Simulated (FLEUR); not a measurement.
# Moment of antiferromagnetic MnB from the ferromagnetic moment and two magnetic energies

I want a spin model for MnB, the orthorhombic Pnma compound known as a ferromagnet. Such a model usually takes its exchange energy from the difference between a ferromagnetic and an antiferromagnetic calculation, as if the Mn moment kept its length when neighbours are reversed. In a metal it need not. Before using the energies, I check by hand whether they account for the change in the moment, and how much of their difference is really intersite energy.

## One variable, two orders

I give every Mn atom the same moment size $m$ and expand the energy per Mn, counted from the unpolarised state. Reversing all spins changes nothing, so only even powers appear. I stop at the fourth, the least that gives a stable finite moment:

$$E=(a-j_X)m^2+bm^4 .$$

Here $a$ and $b$ are on-site coefficients, and $j_X$ sums the pair terms for order $X$. I take $b$ to be the same in both orders. This is the boldest step, because $b$ depends on the density of states near the Fermi level, which changes with the order.

With $a_X=a-j_X<0$, the minimum lies at

$$m_X^2=-\frac{a_X}{2b},\qquad E_X=-bm_X^4,$$

and therefore

$$\frac{m_A}{m_F}=\left(\frac{E_A}{E_F}\right)^{1/4}.$$

The starting structure came from the Crystallography Open Database. The cell is the measured one, not relaxed.

| quantity | symbol | value | unit | origin |
| --- | --- | --- | --- | --- |
| energy of the ferromagnetic state less the unpolarised one, per Mn atom | $E_F$ | −206.9 | meV | computed [1] |
| the same for the antiferromagnetic state | $E_A$ | −44.97 | meV | computed [1] |
| Mn site moment, ferromagnetic state | $m_F$ | 1.963 | μB | computed [1] |

[1] Computed: FLEUR, PBEsol, smearing 0.08 eV, collinear, self-consistent; cells on matched meshes.

## The moment

The ferromagnetic state fixes both of its coefficients:

$$b=-\frac{E_F}{m_F^4}=\frac{206.9\ \text{meV}}{(1.963\ \mu_B)^4}=13.93\ \text{meV}/\mu_B^4,$$

$$a_F=\frac{2E_F}{m_F^2}=\frac{2(-206.9\ \text{meV})}{(1.963\ \mu_B)^2}=-107.4\ \text{meV}/\mu_B^2 .$$

The energy ratio then gives the other moment:

$$\frac{E_A}{E_F}=\frac{-44.97}{-206.9}=0.2174,$$

$$m_A=1.963\ \mu_B\times0.2174^{1/4}=1.340\ \mu_B,$$

$$\delta m=1.340-1.963=-0.623\ \mu_B .$$

Site moments depend on the chosen sphere. Most of that dependence cancels in $m_A/m_F$, but $b$ carries it to the fourth power.

## The energies

For the antiferromagnetic order,

$$a_A=-2bm_A^2=-2\times13.93\times1.340^2=-50.03\ \text{meV}/\mu_B^2 .$$

If I reverse the neighbours but hold the moment at $m_F$, the on-site terms cancel in the difference. What remains is purely intersite:

$$\Delta E_{\text{rigid}}=(a_A-a_F)m_F^2=(-50.03+107.4)\times1.963^2=221\ \text{meV}.$$

Letting the moment shrink to $m_A$ then lowers the antiferromagnetic energy by

$$E_{\text{relax}}=b(m_A^2-m_F^2)^2=13.93\times(1.340^2-1.963^2)^2=59.0\ \text{meV}.$$

The net cost is $221-59.0=162$ meV, equal to the difference of the two input energies. The model makes this an identity, so it checks only my arithmetic.

Compared with the energy of forming the ferromagnetic moment, the order energy is

$$\eta=\frac{|E_A-E_F|}{|E_F|}=\frac{|-44.97+206.9|}{206.9}=0.78 .$$

For a well-localised moment this ratio would be small. Here the order decides most of the energy gained by having a moment at all.

| quantity | model | reference value | unit | model less reference |
| --- | --- | --- | --- | --- |
| Mn moment, antiferromagnetic state | 1.340 | 1.330 (a) | μB | +0.010 (+0.8 %) |
| change of the moment | −0.623 | −0.633 (a) | μB | +0.010 |

(a) Full calculation: FLEUR, PBEsol, k mesh 6×10×8, smearing 0.08 eV, self-consistent moment in the same sphere.

## What the agreement shows

The reference is the self-consistent moment of the same calculation that gave the antiferromagnetic energy in $E_A$. The test is therefore whether energy and moment obey the quartic law, not whether real MnB has this antiferromagnetic moment.

The fourth root is forgiving: 1 meV in $E_A$ moves $m_A$ by only about 0.007 $\mu_B$. The miss corresponds to between 1 and 2 meV. Extrapolating the full calculation to zero smearing makes $E_A$ deeper by roughly 10 meV, so I read nothing into a miss of this size. The energies used here include the smearing, as the moments do, so the two belong together. I call this agreement.

It does not prove that the expansion ends at fourth order. With a further term $cm^6$, the condition for the minimum gives

$$-\frac{E_X}{m_X^4}=b+2cm_X^2 .$$

The computed states have nearly the same left-hand side, to about 3%, although their $m^2$ differ by roughly a factor of two. Either $c$ is small, or its effect is offset by a change of $b$ between the orders. The two moments cannot tell these apart.

The separation of energies also has a limit. Two orders give $b$ and the difference $j_F-j_A=57.4$ meV/$\mu_B^2$, but not $a$ itself, since any part common to both $j_X$ can be moved into $a$. A disordered state whose pair terms average to zero would fix it. Nor is $j_X$ only direct Mn–Mn coupling: polarisation induced on boron and between the spheres, if proportional to $m$, adds an energy in $m^2$ and is counted there.

## Use in a spin model

For small tilts about the ferromagnetic state I would fit the exchange to the rigid value, 221 meV per Mn for this reversal. The relaxation energy can be written $(a_A-a_F)^2/4b$, so it is of second order in the change of the pair term and drops out for small tilts. Using the direct difference of 162 meV would make this small-tilt exchange about a quarter too weak.

That does not carry over to an ordering temperature. There the spins are disordered, the pair terms average to zero, and the quadratic coefficient is $a=a_F+j_F$. If no pair term favours antiparallel spins, $j_A$ cannot lie below $-j_F$, so $j_F$ is at least 57.4 / 2 = 28.7 meV/$\mu_B^2$. The size of the negative coefficient then falls from 107.4 to at most 107.4 − 28.7 = 78.7 meV/$\mu_B^2$. With the same $b$, the squared moment shrinks in proportion, by a factor of at least 107.4 / 78.7 = 1.36.

A mean-field temperature goes as $j_F$ times the squared moment of the disordered state, so the rigid value puts it too high by at least that factor. The direct difference is smaller than the rigid value by just as much, 221 / 162 = 1.36. Within the model it is therefore right at best, and otherwise still gives too high a temperature.

The rigid value equals $2(|E_F|-\sqrt{E_AE_F})$, so the sphere moment drops out, and an error of 1 meV in $E_A$ changes it by about 2 meV. A common error of 10 to 20% in both magnetic energies, which I consider plausible for a semilocal functional in such a metal, passes through unchanged. That range is my judgement of the functional alone, and nothing here tests it. It is not the error of an ordering temperature, where the fixed length $m_F$ adds an error of its own. I would not use the rigid value even for a first estimate of that temperature.

The value also relies on the antiferromagnetic energy curve out to $m_F$, away from its minimum, which the moment comparison does not test. A calculation with the antiferromagnetic moments constrained to $m_F$ would do so. Near the ordering temperature the model makes the moments shorter than $m_F$, which lowers that temperature. There I would keep $m$ as a variable, with $a$ taken from a disordered state, instead of choosing either the rigid value or the direct difference.

Measured cost of this study's runs, whether or not they are used above (FLEUR, SCF, MnB, 8 atoms, k-mesh 6×10×8), all on 4 MPI ranks of Arm Neoverse N1, shared host:

| level | runs | wall time |
| --- | --- | --- |
| PBEsol, LAPW, spin-polarised | 2 | 3.3 to 7.6 min each |
| PBEsol, LAPW | 1 | 85 s |
